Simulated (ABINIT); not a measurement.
# Cs2LiGaF6 (P-3m1): G0W0 on several meshes in ABINIT, part 2 of 2

How does the mesh move the gap of Cs2LiGaF6 (P-3m1)?

ABINIT 10.8.3; LDA and many-body steps on it, plane waves. Known limits of the many-body steps: not at the basis limit; no spin-orbit coupling; coarse k mesh.

So far. Step 4 (3×3×2): The gap on the mesh goes from 5.99 eV to 10.08 eV, a correction of +4.08 eV. Step 5 (Empty states on the mesh, 3×3×4 mesh, 165 bands): On this mesh the gap is 5.993 eV.

## (7) 3×3×4

This step: G0W0 on LDA, plane waves, norm-conserving pseudopotentials.

The input, run.abi:

```
acell 3*1.0 Angstrom
rprim 
  6.248999999972 0.000000000007 0.000000000000
  -3.124499999992 5.411792748221 0.000000000000
  0.000000000000 0.000000000000 5.086000000000
ntypat 4
znucl 55 3 31 9
natom 10
typat 1 1 2 3 4 4 4 4 4 4
xred 
  0.333333333333 0.666666666667 0.269900000000
  0.666666666667 0.333333333333 0.730100000000
  0.000000000000 0.000000000000 0.500000000000
  0.000000000000 0.000000000000 0.000000000000
  0.139000000000 0.278000000000 0.761800000000
  0.722000000000 0.861000000000 0.761800000000
  0.139000000000 0.861000000000 0.761800000000
  0.278000000000 0.139000000000 0.238200000000
  0.861000000000 0.722000000000 0.238200000000
  0.861000000000 0.139000000000 0.238200000000
pp_dirpath "pseudos"
pseudos "Cs.upf, Li.upf, Ga.upf, F.upf"
ecut 45
ngkpt 3 3 4
nshiftk 1
shiftk 0 0 0
kptopt 1
chksymbreak 0
istwfk *1
occopt 1
irdwfk 1
optdriver 4
nband 151
gwcalctyp 0
ecutsigx 45
symsigma 1
nkptgw 1
kptgw 
  0.0000000000 0.0000000000 0.0000000000
bdgw 
  40 44
ecuteps 5.2
irdscr 1
ppmodel 1
indata_prefix "in"
outdata_prefix "out"
tmpdata_prefix "tmp"
```

Launch:

```
> OMP_NUM_THREADS=1 mpirun -n 4 abinit run.abi > log
```

Numbers of over 12 decimals in the logs are rounded to 6 here.

What it wrote:

```text
.Version 10.8.3 of ABINIT. v10.8.2 released Aug 2026.

 Symmetries : space group P-3 m 1 (#164); Bravais hP (primitive hexag.)
[... echo of the input left out ...]
== DATASET  1 ==================================================================
-   mpi_nproc: 4, omp_nthreads: 1 (-1 if OMP is not activated)

--- !DatasetInfo
iteration_state: {dtset: 1, }
dimensions: {natom: 10, nkpt: 10, mband: 151, nsppol: 1, nspinor: 1, nspden: 1, mpw: 16782, }
cutoff_energies: {ecut:  45.0, pawecutdg:  -1.0, }
electrons: {nelect:   8.40000000E+01, charge:   0.00000000E+00, occopt:   1.00000000E+00, tsmear:   1.00000000E-02, }

 SIGMA: Calculation of the GW corrections

 Based on a program developped by R.W. Godby, V. Olevano, G. Onida, and L. Reining.
 Incorporated in ABINIT by V. Olevano, G.-M. Rignanese, and M. Torrent.
.Using double precision arithmetic ; gwpc =  8

[... cell and pseudopotentials left out ...]
--------------------------------------------------------------------------------

 ==== K-mesh for the wavefunctions ====
 Number of points in the irreducible wedge :    10
[... list of points left out ...]
 Together with 12 symmetry operations and time-reversal symmetry
 yields    36 points in the full Brillouin Zone.

 ==== Q-mesh for screening function ====
 Number of points in the irreducible wedge :    10
[... list of points left out ...]
 Together with 12 symmetry operations and time-reversal symmetry
 yields    36 points in the full Brillouin Zone.

 vcoul_init : cutoff-mode = AUXILIARY_FUNCTION
 q-points for optical limit:   1
     1)      0.000010    0.000020    0.000030
 setmesh: FFT mesh size selected  =    64x   64x   60
          total number of points  =       245760

 Number of electrons calculated from density =   84.0000; Expected =   84.0000
[...]
number of q-points in IBZ                          10
 number of symmetry operations                      12
 number of k-points in BZ                           36
 number of q-points in BZ                           36
 number of frequencies for dSigma/dE                 9
 frequency step for dSigma/dE [eV]                0.25
 number of omega for Sigma on real axis              0
 max omega for Sigma on real axis  [eV]           0.00
 zcut for avoiding poles [eV]                     0.10

 EPSILON^-1 parameters (SCR file):
 dimension of the eps^-1 matrix on file            645
 dimension of the eps^-1 matrix used               645
 number of plane-waves for wavefunctions         16679
 number of bands                                   151
 number of q-points in IBZ                          10
 number of frequencies                               2
 number of real frequencies                          1
 number of imag frequencies                          1

 matrix elements of self-energy operator (all in [eV])

 Perturbative Calculation

--- !SelfEnergy_ee
iteration_state: {dtset: 1, }
kpoint     : [   0.000,    0.000,    0.000, ]
spin       : 1
KS_gap     :    5.993
QP_gap     :   10.105
Delta_QP_KS:    4.112
data: !SigmaeeData |
     Band     E0 <VxcDFT>   SigX SigC(E0)      Z dSigC/dE  Sig(E)    E-E0       E
       40  -0.751 -22.267 -30.141   5.497   0.797  -0.255 -24.161  -1.894  -2.645
       41  -0.751 -22.267 -30.141   5.497   0.797  -0.255 -24.161  -1.894  -2.645
       42  -0.612 -22.365 -30.366   5.637   0.795  -0.259 -24.243  -1.878  -2.490
       43   5.381 -12.794  -7.875  -2.366   0.875  -0.143 -10.560   2.234   7.615
       44   7.752  -8.880  -4.177  -2.591   0.886  -0.128  -7.008   1.872   9.623

== END DATASET(S) ==============================================================
================================================================================

 -outvars: echo values of variables after computation  --------
           etotal      0.0000000000E+00
            nband         151
             nkpt          10
          spgroup         164
 [... the other variables as echoed above ...]

 Calculation completed.
```

Numbers from this step:

```
G0W0 gap on the points computed              : 10.11 eV
starting gap on the mesh                     : 5.993 eV
k of the valence top                         : 0, 0, 0
k of the conduction bottom                   : 0, 0, 0
Z at the valence top                         : 0.795
Z at the conduction bottom                   : 0.875
least direct G0W0 gap on the computed points : 10.11 eV
```

Against G0W0 in ABINIT (3×3×2 mesh, 151 bands, screening to 141.5 eV, Godby-Needs plasmon pole), the gap moves by +0.029 eV.

## (8) Side by side

| run | mesh | bands | screening cutoff (eV) | DFT gap (eV) | gap on the mesh (eV) | direct (eV) | ε∞ used |
| --- | --- | --- | --- | --- | --- | --- | --- |
| 3×3×2 | 3×3×2 | 151 | 141.5 | 5.993 | 10.076 | 10.076 | 2.19 |
| 3×3×4 | 3×3×4 | 151 | 141.5 | 5.993 | 10.105 | 10.105 | 2.19 |

## (9) What came out

```
3×3×2        : 10.076 eV
3×3×4        : 10.105 eV
known limits : not at the basis limit; no spin-orbit coupling; coarse k mesh
```

In words: 3×3×4: +0.029 eV against 3×3×2. Bands and cutoff are finite, so the gap is not at the basis limit. The miss can reach some tenths of an eV and take either sign; the mesh is an error of its own. In the G0W0 runs levels were corrected at 1 k point alone, so a gap called «on the mesh» is the least over those, and an edge elsewhere would be missed. The 3×3×2 mesh is coarse for this cell, which bears on the long-range parts of exchange and screening. The many-body steps are scalar-relativistic: spin-orbit coupling is not in them.

[Paths, hosts, dates, memory and timing lines, banners, echoed tables and standing remarks are left out of the program output.]

[Logs are printed without paths, hosts, clocks, repeated set-up lines and the standing remarks that a program may print on its own settings, such as how far it seeks lower states.]

[Runs of the session that timed out or met a known fault of the program may be left out.]

[Hosts, paths, dates, database ids (printed as entryN), source tags and the programs' standing remarks are cut or masked in the printed files.]

[G0W0 gaps are taken among the corrected bands and points alone; a level outside them can change the order at an edge.]

[Where the unnamed code stands beside ABINIT at settings called matched, ABINIT's density can come from a denser mesh and the files from another edition; pairs whose starting gaps differed by over 0.03 eV were left out, so agreement reads better than it is.]
